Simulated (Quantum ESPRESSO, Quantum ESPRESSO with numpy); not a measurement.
# Carriers in BAs, part 5 of 5

How do electrons and holes move in BAs? Find the band edges, their curvature and the transport coefficients against doping.

Quantum ESPRESSO 7.5; DFT LDA, scalar-relativistic, plane waves, GBRV ultrasoft pseudopotentials.

So far. Step 4 (Ground state): At this level the gap is 1.08 eV on the k-mesh of the self-consistent run, which can miss the band edges. Step 6 (Bands along a path): On this path the gap is indirect, 1.04 eV, with the valence top at Γ and the conduction bottom at M. The least direct gap is 2.27 eV. The relaxed cell has a = 3.341, c = 5.531 Å (conventional setting).

### 7. Effective masses

The curvature is taken from levels at small steps around each extremum, in 13 directions and at two step lengths.

bands.in

```
&CONTROL
  verbosity = 'high'
  calculation = 'bands'
  prefix      = 'x'
  outdir      = './tmp'
  pseudo_dir  = './pseudo'
/
&SYSTEM
  nbnd = 18
  ibrav       = 0
  nat         = 4
  ntyp        = 2
  ecutwfc     = 40.0
  ecutrho     = 240.0
  occupations = 'fixed'
/
&ELECTRONS
  diago_full_acc = .true.
  diago_thr_init = 1.0d-9
  conv_thr         = 1.0d-12
  mixing_beta      = 0.7
  electron_maxstep = 100
/
ATOMIC_SPECIES
 B      10.8100  B.upf
 As     74.9216  As.upf
CELL_PARAMETERS angstrom
     3.340624237    0.000000000    0.000000000
    -1.670312119    2.893065454    0.000000000
     0.000000000    0.000000000    5.531452356
ATOMIC_POSITIONS crystal
 B      0.333333333   0.666666667   0.374548371
 B      0.666666667   0.333333333   0.874548371
 As     0.333333333   0.666666667   0.000450629
 As     0.666666667   0.333333333   0.500450629
K_POINTS crystal
 159
   0.000000000 -0.500000000  0.000000000 1
   0.021267074 -0.510633537  0.000000000 1
   0.000000000 -0.481582173  0.000000000 1
   0.000000000 -0.500000000  0.035214319 1
   0.015038093 -0.494495676  0.000000000 1
   0.015038093 -0.520542416  0.000000000 1
   0.015038093 -0.507519046  0.024900284 1
   0.015038093 -0.507519046 -0.024900284 1
      [... 151 more points cut here ...]
```

The run is started by

```console
$ OMP_NUM_THREADS=1 mpirun -n 4 pw.x -nk 4 -in bands.in > bands.out
```

The program printed:

```text
[banner, memory and clock lines left out]
Program PWSCF v.7.5

     Atomic positions and unit cell read from directory:
     ./tmp/x.save/

     Message from routine setup:
     using ibrav=0 with symmetry is DISCOURAGED, use correct ibrav instead

     G-vector sticks info

     bravais-lattice index     =            0
     lattice parameter (alat)  =       6.3129  a.u.
     unit-cell volume          =     360.7627 (a.u.)^3
     number of atoms/cell      =            4
     number of atomic types    =            2
     number of electrons       =        16.00
     number of Kohn-Sham states=           18
     kinetic-energy cutoff     =      40.0000  Ry
     charge density cutoff     =     240.0000  Ry
     Exchange-correlation= SLA  PZ   NOGX NOGC
                           (   1   1   0   0   0   0   0)

     celldm(1)=   6.312865  celldm(2)=   0.000000  celldm(3)=   0.000000
     celldm(4)=   0.000000  celldm(5)=   0.000000  celldm(6)=   0.000000

     crystal axes: (cart. coord. in units of alat)
               a(1) = (   1.000000   0.000000   0.000000 )
               a(2) = (  -0.500000   0.866025   0.000000 )
               a(3) = (   0.000000   0.000000   1.655814 )

     reciprocal axes: (cart. coord. in units 2 pi/alat)
               b(1) = (  1.000000  0.577350 -0.000000 )
               b(2) = (  0.000000  1.154701  0.000000 )
               b(3) = (  0.000000 -0.000000  0.603933 )

     PseudoPot. # 1 for B  read from file:
     ./pseudo/B.upf
     Pseudo is Ultrasoft + core correction, Zval =  3.0
     Using radial grid of  781 points,  4 beta functions with:
                l(1) =   0
                l(2) =   0
                l(3) =   1
                l(4) =   1
     Q(r) pseudized with  8 coefficients,  rinner =    1.100   1.100   1.100

     PseudoPot. # 2 for As read from file:
     ./pseudo/As.upf
     Pseudo is Ultrasoft + core correction, Zval =  5.0
     Using radial grid of  875 points,  6 beta functions with:
                l(1) =   0
                l(2) =   0
                l(3) =   1
                l(4) =   1
                l(5) =   2
                l(6) =   2
     Q(r) pseudized with  8 coefficients,  rinner =    1.300   1.300   1.300
                                                       1.300   1.300

     atomic species   valence    mass     pseudopotential
     B                 3.00    10.81000     B ( 1.00)
     As                5.00    74.92160     As( 1.00)

     12 Sym. Ops. (no inversion) found ( 6 have fractional translation)

   Cartesian axes

     site n.     atom                  positions (alat units)
         1        B      tau(   1) = (  -0.0000000   0.5773503   0.6201824  )
         2        B      tau(   2) = (   0.5000000   0.2886751   1.4480894  )
         3        As     tau(   3) = (  -0.0000000   0.5773503   0.0007462  )
         4        As     tau(   4) = (   0.5000000   0.2886751   0.8286532  )

   Crystallographic axes

     site n.     atom                  positions (cryst. coord.)
         1        B      tau(   1) = (  0.3333333  0.6666667  0.3745484  )
         2        B      tau(   2) = (  0.6666667  0.3333333  0.8745484  )
         3        As     tau(   3) = (  0.3333333  0.6666667  0.0004506  )
         4        As     tau(   4) = (  0.6666667  0.3333333  0.5004506  )

     number of k points=   159
                       cart. coord. in units 2pi/alat
        k(    1) = (   0.0000000  -0.5773503   0.0000000), wk =   0.0125786
        k(    2) = (   0.0212671  -0.5773503   0.0000000), wk =   0.0125786
        k(    3) = (   0.0000000  -0.5560832   0.0000000), wk =   0.0125786
        k(    4) = (   0.0000000  -0.5773503   0.0212671), wk =   0.0125786
        k(    5) = (   0.0150381  -0.5623122   0.0000000), wk =   0.0125786
        k(    6) = (   0.0150381  -0.5923884   0.0000000), wk =   0.0125786
        [...]

                       cryst. coord.
        k(    1) = (   0.0000000  -0.5000000   0.0000000), wk =   0.0125786
        k(    2) = (   0.0212671  -0.5106335   0.0000000), wk =   0.0125786
        k(    3) = (   0.0000000  -0.4815822   0.0000000), wk =   0.0125786
        k(    4) = (   0.0000000  -0.5000000   0.0352143), wk =   0.0125786
        k(    5) = (   0.0150381  -0.4944957   0.0000000), wk =   0.0125786
        k(    6) = (   0.0150381  -0.5205424   0.0000000), wk =   0.0125786
        [...]

     Dense  grid:    22647 G-vectors     FFT dimensions: (  32,  32,  54)

     Smooth grid:    12325 G-vectors     FFT dimensions: (  25,  25,  48)

     Dynamical RAM for                 wfc:       0.42 MB

     Dynamical RAM for     wfc (w. buffer):       0.42 MB

     Dynamical RAM for           str. fact:       0.69 MB

     Dynamical RAM for           local pot:       0.00 MB

     Dynamical RAM for          nlocal pot:       1.22 MB

     Dynamical RAM for                qrad:       2.49 MB

     Dynamical RAM for          rho,v,vnew:       2.30 MB

     Dynamical RAM for           G-vectors:       1.39 MB

     Dynamical RAM for          h,s,v(r/c):       0.06 MB

     Dynamical RAM for          <psi|beta>:       0.01 MB

     Dynamical RAM for                 psi:       0.85 MB

     Dynamical RAM for                hpsi:       0.85 MB

     Dynamical RAM for                spsi:       0.85 MB

     Dynamical RAM for      wfcinit/wfcrot:       0.85 MB

     Dynamical RAM for           addusdens:      16.50 MB

     The potential is recalculated from file :
     ./tmp/x.save/charge-density

     Starting wfcs are   16 randomized atomic wfcs +    2 random wfcs

     Band Structure Calculation
     Davidson diagonalization with overlap

     Computing kpt #:     1  of    40 on this pool

     Computing kpt #:     2  of    40 on this pool

     Computing kpt #:     3  of    40 on this pool

     Computing kpt #:     4  of    40 on this pool

     Computing kpt #:     5  of    40 on this pool

     Computing kpt #:     6  of    40 on this pool

     Computing kpt #:     7  of    40 on this pool

     Computing kpt #:     8  of    40 on this pool

     Computing kpt #:     9  of    40 on this pool

     Computing kpt #:    10  of    40 on this pool

     Computing kpt #:    11  of    40 on this pool

     Computing kpt #:    12  of    40 on this pool

     Computing kpt #:    13  of    40 on this pool

     Computing kpt #:    14  of    40 on this pool

     Computing kpt #:    15  of    40 on this pool

     Computing kpt #:    16  of    40 on this pool

[...]
Computing kpt #:    33  of    40 on this pool

     Computing kpt #:    34  of    40 on this pool

     Computing kpt #:    35  of    40 on this pool

     Computing kpt #:    36  of    40 on this pool

     Computing kpt #:    37  of    40 on this pool

     Computing kpt #:    38  of    40 on this pool

     Computing kpt #:    39  of    40 on this pool

     Computing kpt #:    40  of    40 on this pool

     ethr =  1.00E-09,  avg # of iterations = 54.7

     End of band structure calculation

          k = 0.0000-0.5774 0.0000 (  1566 PWs)   bands (ev):

    -4.1555  -2.8484   0.2240   1.5532   2.5718   4.5430   4.7604   6.7804
     9.9178  12.5794  13.0405  13.4596  14.7849  16.2897  18.4309  19.7148
    20.1390  21.3781

          k = 0.0213-0.5774 0.0000 (  1566 PWs)   bands (ev):

    -4.1509  -2.8469   0.2289   1.5557   2.5747   4.5088   4.7591   6.7471
     9.9673  12.5723  12.9570  13.5777  14.8063  16.2880  18.4283  19.7082
    20.1278  21.3457

          k = 0.0000-0.5561 0.0000 (  1553 PWs)   bands (ev):

    -4.1850  -2.8327   0.2151   1.5914   2.5546   4.5480   4.7854   6.7852
     9.9222  12.5838  13.0440  13.4603  14.7574  16.3221  18.4184  19.7074
    20.1193  21.3699

          k = 0.0000-0.5774 0.0213 (  1562 PWs)   bands (ev):

    -4.1516  -2.8506   0.2090   1.5341   2.6018   4.5478   4.7835   6.7694
     9.9228  12.4932  13.0716  13.4800  14.8142  16.1830  18.5222  19.7602
    20.1131  21.3891

     [... levels at further points cut ...]
          k = 0.0092-0.0092-0.0092 (  1525 PWs)   bands (ev):

    -6.9524  -4.1115  -0.2738   6.7342   6.7461   8.4651   8.8585   8.8682
    11.1631  11.5978  11.6064  11.9840  14.1978  14.6404  14.6479  17.6163
    18.7904  18.8157

     XML data file, pseudopotentials, collected wavefunctions
```

Wall time 17 s (4 MPI ranks of Arm Neoverse V2, shared host); peak memory 0.08 GiB.

Numbers from this step:

* gap: 1.043 eV
* least direct gap at the extrema: 2.275 eV

Principal masses from central differences at 0.008 and 0.03 1/Å; none where several bands meet, where no mass tensor could be fitted or where the gap at the point is too small for a parabola; 0.04 and 0.08 1/Å away from Γ, extrapolated to zero step, since the plane-wave count jumps with k. Band extrema:

| band | point | k1 | k2 | k3 | valleys in the zone | degeneracy | E - E_VBM (eV) | direct gap there (eV) | m1 (m_e) | m2 (m_e) | m3 (m_e) | DOS mass of one valley (m_e) | conductivity mass (m_e) | non-parabolicity (1/eV) |
| --- | --- | --- | --- | --- | --- | --- | --- | --- | --- | --- | --- | --- | --- | --- |
| conduction | M | 0 | -0.5 | 0 | 3 | 1 | 1.043 | 3.137 | 0.122 | 1.21 | 1.38 | 0.589 | 0.309 | - |
| conduction | K | 0.3333 | 0.3333 | 0 | 2 | 1 | 1.173 | 5.855 | 0.243 | 0.419 | 0.419 | 0.35 | 0.338 | - |
| valence | Γ | 0 | 0 | 0 | 1 | 2 | 0 | 2.275 | - | - | - | - | - | - |

Cartesian directions of the cell. Directional masses, by row:

| band | point | branch from the edge | offset from the edge (eV) | m along 100 (m_e) | m along 010 (m_e) | m along 001 (m_e) | m along 110 (m_e) | m along 101 (m_e) | m along 011 (m_e) | m along 111 (m_e) |
| --- | --- | --- | --- | --- | --- | --- | --- | --- | --- | --- |
| conduction | M | 1 | 0 | 0.122 | 1.38 | 1.21 | 0.225 | 0.222 | 1.29 | 0.309 |
| conduction | K | 1 | 0 | 0.419 | 0.419 | 0.243 | 0.419 | 0.308 | 0.308 | 0.338 |
| valence | Γ | 1 | 0 | 0.53 | 0.53 | 0.524 | 0.53 | 0.527 | 0.527 | 0.528 |
| valence | Γ | 2 | 0 | 0.162 | 0.162 | 0.524 | 0.162 | 0.248 | 0.248 | 0.211 |

Band alignment, in eV, zero at the valence-band maximum:

```csv
,energy (eV)
conduction M,1.04
conduction K,1.17
valence Γ,0.00
valence Γ,0.00
```

The refined gap is 1.043 eV, 39 meV under the value on the ground-state mesh, which misses an extremum.

### 8. Boltzmann transport at constant relaxation time

The bands are interpolated by star functions and summed on a fine mesh. With rigid bands and one relaxation time τ, the Seebeck coefficient is free of τ and the conductivities scale with it.

This step: DFT LDA, scalar-relativistic, plane waves, GBRV ultrasoft pseudopotentials (Quantum ESPRESSO with numpy post-processing).

Numbers from this step:

```yaml
hole_density_of_states_mass_at_300_k: 0.66 m_e, all valleys
electron_density_of_states_mass_at_300_k: 1.13 m_e, all valleys; rough where light
gap_used: 1.043 eV
```

Rigid bands, constant relaxation time; rows that the mesh does not resolve are left out; y agrees with x. Transport, by row, the first 40 of 48 rows:

| T (K) | doping (cm^-3, + holes) | mu - E_VBM (eV) | S x (uV/K) | S z (uV/K) | sigma/tau x (1/(Ω m s)) | sigma/tau z (1/(Ω m s)) | kappa_e/tau x (W/(m K s)) | kappa_e/tau z (W/(m K s)) | S² sigma/tau x (W/(m K² s)) | S² sigma/tau z (W/(m K² s)) | R_H, B along z (cm³/C) | Lorenz number (1e-8 V²/K²) | conductivity mass (m_e) | minority/majority carriers | mean S with tau ~ 1/DOS (uV/K) |
| --- | --- | --- | --- | --- | --- | --- | --- | --- | --- | --- | --- | --- | --- | --- | --- |
| 300 | -1.00e21 | 1.284 | -59.8 | -62 | 1.04e20 | 2.41e19 | 7.80e14 | 1.82e14 | 3.70e11 | 9.28e10 | -0.00169 | 2.51 | 0.366 | 3.60e-24 | -12.1 |
| 300 | -3.00e20 | 1.166 | -86.2 | -106.1 | 3.46e19 | 6.56e18 | 2.42e14 | 4.86e13 | 2.58e11 | 7.38e10 | -0.00568 | 2.34 | 0.334 | 1.20e-21 | -44.2 |
| 300 | -1.00e20 | 1.098 | -144.6 | -157.2 | 1.24e19 | 2.10e18 | 7.77e13 | 1.51e13 | 2.61e11 | 5.19e10 | -0.0168 | 2.1 | 0.313 | 4.80e-20 | -98.7 |
| 300 | -3.00e19 | 1.051 | -232.2 | -238.2 | 3.87e18 | 6.44e17 | 2.26e13 | 4.37e12 | 2.08e11 | 3.65e10 | -0.0559 | 1.97 | 0.303 | 1.00e-18 | -179.3 |
| 300 | -1.00e19 | 1.017 | -321.4 | -324.5 | 1.30e18 | 2.18e17 | 7.44e12 | 1.45e12 | 1.35e11 | 2.30e10 | -0.167 | 1.93 | 0.299 | 1.10e-17 | -265 |
| 300 | -3.00e18 | 0.9844 | -423.1 | -425 | 3.93e17 | 6.61e16 | 2.23e12 | 4.34e11 | 7.03e10 | 1.19e10 | -0.557 | 1.91 | 0.298 | 1.30e-16 | -365.3 |
| 300 | -1.00e18 | 0.9555 | -517.2 | -518.7 | 1.31e17 | 2.21e16 | 7.41e11 | 1.45e11 | 3.51e10 | 5.94e9 | -1.67 | 1.91 | 0.297 | 1.20e-15 | -458.9 |
| 300 | -1.00e17 | 0.8957 | -715.3 | -716.7 | 1.31e16 | 2.21e15 | 7.41e10 | 1.45e10 | 6.71e9 | 1.14e9 | -16.7 | 1.9 | 0.297 | 1.20e-13 | -656.8 |
| 300 | 1.00e17 | 0.1267 | 634.3 | 629.3 | 8.14e15 | 5.26e15 | 4.46e10 | 2.82e10 | 3.27e9 | 2.08e9 | 84.7 | 1.82 | 0.392 | 1.20e-13 | 589.8 |
| 300 | 1.00e18 | 0.0665 | 436.3 | 431.4 | 8.14e16 | 5.26e16 | 4.48e11 | 2.83e11 | 1.55e10 | 9.79e9 | 8.47 | 1.82 | 0.392 | 1.20e-15 | 392.1 |
| 300 | 3.00e18 | 0.0367 | 342.7 | 337.7 | 2.44e17 | 1.58e17 | 1.35e12 | 8.55e11 | 2.87e10 | 1.80e10 | 2.83 | 1.84 | 0.392 | 1.20e-16 | 298.9 |
| 300 | 1.00e19 | 6.00e-4 | 242.4 | 237.7 | 8.16e17 | 5.23e17 | 4.63e12 | 2.92e12 | 4.80e10 | 2.95e10 | 0.851 | 1.88 | 0.392 | 9.20e-18 | 200.3 |
| 300 | 3.00e19 | -0.0414 | 157.7 | 153.6 | 2.45e18 | 1.54e18 | 1.46e13 | 9.21e12 | 6.09e10 | 3.64e10 | 0.287 | 1.99 | 0.394 | 6.00e-19 | 119.2 |
| 300 | 1.00e20 | -0.1153 | 84.6 | 83.5 | 7.95e18 | 4.86e18 | 5.24e13 | 3.25e13 | 5.70e10 | 3.38e10 | 0.0879 | 2.2 | 0.407 | 1.00e-20 | 55.3 |
| 300 | 3.00e20 | -0.2415 | 42.7 | 45.2 | 2.24e19 | 1.38e19 | 1.56e14 | 9.86e13 | 4.10e10 | 2.83e10 | 0.0286 | 2.33 | 0.432 | 2.60e-23 | 25.4 |
| 300 | 1.00e21 | -0.4974 | 22.6 | 34.2 | 6.14e19 | 5.02e19 | 4.50e14 | 3.62e14 | 3.13e10 | 5.87e10 | 0.00742 | 2.43 | 0.488 | 3.90e-28 | 11.8 |
| 600 | -1.00e21 | 1.266 | -110.2 | -127.4 | 1.03e20 | 2.46e19 | 1.44e15 | 3.76e14 | 1.25e12 | 4.00e11 | -0.00172 | 2.35 | 0.366 | 8.80e-13 | -51 |
| 600 | -3.00e20 | 1.14 | -166.3 | -190.3 | 3.32e19 | 6.93e18 | 4.66e14 | 1.06e14 | 9.20e11 | 2.51e11 | -0.00571 | 2.36 | 0.346 | 3.40e-11 | -96.8 |
| 600 | -1.00e20 | 1.057 | -240.4 | -265.4 | 1.16e19 | 2.24e18 | 1.55e14 | 3.45e13 | 6.68e11 | 1.58e11 | -0.0171 | 2.26 | 0.333 | 5.00e-10 | -170.6 |
| 600 | -3.00e19 | 0.9851 | -336 | -360.1 | 3.54e18 | 6.68e17 | 4.60e13 | 1.03e13 | 3.99e11 | 8.66e10 | -0.0568 | 2.2 | 0.328 | 6.70e-9 | -265.5 |
| 600 | -1.00e19 | 0.9253 | -428.2 | -451.9 | 1.19e18 | 2.22e17 | 1.53e13 | 3.41e12 | 2.17e11 | 4.54e10 | -0.17 | 2.18 | 0.326 | 6.40e-8 | -357.4 |
| 600 | -3.00e18 | 0.862 | -531.1 | -554.6 | 3.56e17 | 6.67e16 | 4.58e12 | 1.02e12 | 1.01e11 | 2.05e10 | -0.567 | 2.18 | 0.325 | 7.20e-7 | -460.1 |
| 600 | -1.00e18 | 0.8049 | -625.5 | -648.9 | 1.19e17 | 2.22e16 | 1.53e12 | 3.42e11 | 4.65e10 | 9.36e9 | -1.7 | 2.18 | 0.325 | 6.60e-6 | -554.5 |
| 600 | -1.00e17 | 0.6857 | -822.8 | -844 | 1.19e16 | 2.23e15 | 1.67e11 | 4.36e10 | 8.06e9 | 1.59e9 | -17 | 2.42 | 0.325 | 6.60e-4 | -749.5 |
| 600 | 1.00e17 | 0.3068 | 721 | 720.8 | 7.98e15 | 4.99e15 | 1.09e11 | 6.12e10 | 4.15e9 | 2.59e9 | 86.1 | 2.22 | 0.404 | 6.60e-4 | 674.2 |
| 600 | 1.00e18 | 0.1873 | 524.9 | 523.3 | 7.96e16 | 4.98e16 | 8.70e11 | 5.70e11 | 2.19e10 | 1.37e10 | 8.64 | 1.84 | 0.404 | 6.50e-6 | 476.6 |
| 600 | 3.00e18 | 0.1296 | 430.7 | 429.1 | 2.39e17 | 1.49e17 | 2.61e12 | 1.71e12 | 4.43e10 | 2.75e10 | 2.88 | 1.84 | 0.405 | 7.10e-7 | 382.6 |
| 600 | 1.00e19 | 0.0639 | 328.4 | 327.1 | 7.94e17 | 4.96e17 | 8.76e12 | 5.75e12 | 8.57e10 | 5.31e10 | 0.865 | 1.86 | 0.405 | 6.00e-8 | 280.9 |
| 600 | 3.00e19 | -0.0024 | 237.8 | 237.4 | 2.37e18 | 1.47e18 | 2.67e13 | 1.76e13 | 1.34e11 | 8.31e10 | 0.289 | 1.9 | 0.408 | 5.50e-9 | 192.1 |
| 600 | 1.00e20 | -0.0962 | 147.4 | 149.7 | 7.74e18 | 4.78e18 | 9.24e13 | 6.13e13 | 1.68e11 | 1.07e11 | 0.0871 | 2.03 | 0.417 | 2.70e-10 | 107.1 |
| 600 | 3.00e20 | -0.2319 | 82.4 | 90.9 | 2.19e19 | 1.39e19 | 2.86e14 | 1.99e14 | 1.49e11 | 1.15e11 | 0.0282 | 2.23 | 0.44 | 6.50e-12 | 50.2 |
| 600 | 1.00e21 | -0.4906 | 44.5 | 62.6 | 6.12e19 | 5.03e19 | 8.86e14 | 7.25e14 | 1.21e11 | 1.97e11 | 0.00748 | 2.41 | 0.489 | 1.30e-14 | 19.2 |
| 900 | -1.00e21 | 1.241 | -149.6 | -175.8 | 1.02e20 | 2.59e19 | 1.96e15 | 5.56e14 | 2.28e12 | 8.00e11 | -0.00174 | 2.16 | 0.368 | 8.00e-9 | -88.8 |
| 900 | -3.00e20 | 1.097 | -225.8 | -255.7 | 3.20e19 | 7.33e18 | 6.34e14 | 1.66e14 | 1.63e12 | 4.79e11 | -0.00576 | 2.23 | 0.355 | 1.70e-7 | -148.4 |
| 900 | -1.00e20 | 0.9938 | -308.8 | -340.3 | 1.09e19 | 2.39e18 | 2.16e14 | 5.53e13 | 1.04e12 | 2.77e11 | -0.0173 | 2.23 | 0.348 | 1.90e-6 | -228.4 |
| 900 | -3.00e19 | 0.8936 | -408 | -439.7 | 3.32e18 | 7.12e17 | 6.52e13 | 1.67e13 | 5.52e11 | 1.38e11 | -0.0575 | 2.23 | 0.345 | 2.30e-5 | -326.5 |
| 900 | -1.00e19 | 0.8065 | -501 | -532.4 | 1.11e18 | 2.37e17 | 2.21e13 | 5.78e12 | 2.78e11 | 6.72e10 | -0.172 | 2.26 | 0.345 | 2.20e-4 | -418.7 |
| 900 | -3.00e18 | 0.7125 | -601.7 | -628.2 | 3.34e17 | 7.15e16 | 7.83e12 | 2.52e12 | 1.21e11 | 2.82e10 | -0.568 | 2.73 | 0.344 | 0.0024 | -512.6 |
| 900 | -1.00e18 | 0.6286 | -674.3 | -661.6 | 1.15e17 | 2.52e16 | 6.00e12 | 3.00e12 | 5.23e10 | 1.10e10 | -1.56 | 6.53 | 0.338 | 0.021 | -533 |
| 900 | -1.00e17 | 0.5043 | -413.6 | -23.3 | 3.10e16 | 1.00e16 | 1.45e13 | 6.30e12 | 5.30e9 | 5410000 | 1.05 | 54.5 | - | 0.51 | 120.5 |

Mean of the diagonal. The Seebeck coefficient by p-type doping:

```
p-type doping (cm^-3)  300 K (μV/K)  600 K (μV/K)  900 K (μV/K)
               1.0e17           633           721           149
               1.0e18           435           524           542
               3.0e18           341           430           481
               1.0e19           241           328           383
               3.0e19           156           238           291
               1.0e20          84.2           148           196
               3.0e20          43.6          85.2           124
               1.0e21          26.5          50.5          73.8
```

Table of density of states by energy, zero at the valence-band maximum; read off at these points:

```csv
energy (eV),density of states (states/eV/cell)
-1.5,0.68
-1.4,0.612
-1.3,0.537
-1.2,0.496
-1.1,0.446
-1.0,0.383
-0.9,0.328
-0.8,0.313
-0.7,0.292
-0.6,0.230
-0.5,0.212
-0.4,0.138
-0.3,0.114
-0.2,0.086
-0.1,0.061
0.0,0.008
0.1,0
0.2,0
0.3,0
0.4,0
0.5,0
0.6,0
0.7,0
0.8,0
0.9,0
1.0,0
1.1,0.113
1.2,0.251
1.3,0.496
1.4,0.719
1.5,0.823
1.6,0.785
1.7,0.990
1.8,1.11
1.9,1.06
2.0,1.17
2.1,1.42
2.2,1.44
2.3,1.59
2.4,1.76
2.5,2.01
```

The hot, lightly doped rows show conduction by both carriers. Its onset is set by the gap, which a semilocal level does not get right.

Settings: bands on 24×24×10 points, 2291 star functions (5 a point), sums on 132×132×70; no shift of the gap.

The thermal density-of-states mass of electrons, 1.1 mₑ, agrees with 1.2 mₑ from the curvature and the valley count.

### 9. Summary of results

- gap: 1.043 eV, indirect
- valence-band maximum: Γ
- conduction-band minimum: M
- electron masses (mₑ): 0.122, 1.21, 1.38
- electron valleys: 3
- hole masses along [100], from the top branch down (mₑ): 0.53, 0.162
- hole masses along [001], from the top branch down (mₑ): 0.524, 0.524
- Seebeck coefficient at 300 K, n-type 1e19 cm⁻³ (x, y, z): -321, -321, -324 µV/K
- Seebeck coefficient at 300 K, p-type 1e19 cm⁻³ (x, y, z): 242, 242, 238 µV/K

What this shows: BAs has an indirect gap of 1.04 eV at this level, from Γ to M, with conductivity masses of 0.31 mₑ (from the curvature) for electrons and 0.39 mₑ (thermal average) for holes. The conduction valley is strongly anisotropic: its heaviest mass is 11 times its lightest. A second conduction valley lies only 0.130 eV higher and fills at high doping or temperature. The valence top is 2-fold degenerate, so holes have several branches whose masses depend on direction. At 1e20 cm⁻³ and 300 K the power factor over τ is larger for electrons, by a factor of 3.9; equal relaxation times are assumed, which favours heavy bands. At low doping and high temperature, carriers excited across this gap cut the Seebeck coefficient and raise the Lorenz number. Between 1e17 and 1e18 cm⁻³ the Seebeck coefficient of holes falls by 198 µV/K, the (k/e) ln 10 = 198 µV/K a decade of a non-degenerate gas. The Lorenz number goes from 1.82 there (1.86 for one parabolic band at constant τ) to 2.43 at 1e21 cm⁻³, near the degenerate limit of 2.44, in 1e-8 V²/K². The order of the valleys is fragile: by their volume potentials in LDA the K valley drops below the M valley at a volume change of about -4.4 %. Semilocal functionals usually give gaps that are too small, and light masses that are too light along with them. Spin–orbit coupling is left out, which can shift and split bands of the heavier elements.

[Launcher and loader lines and one remark on files are left out of these logs.]

[Logs are printed without paths, hosts, clocks, repeated set-up lines and the standing remarks that a program may print on its own settings, such as how far it seeks lower states.]

[Hosts, paths, dates, database ids (printed as entryN), source tags and the programs' standing remarks are cut or masked in the printed files.]
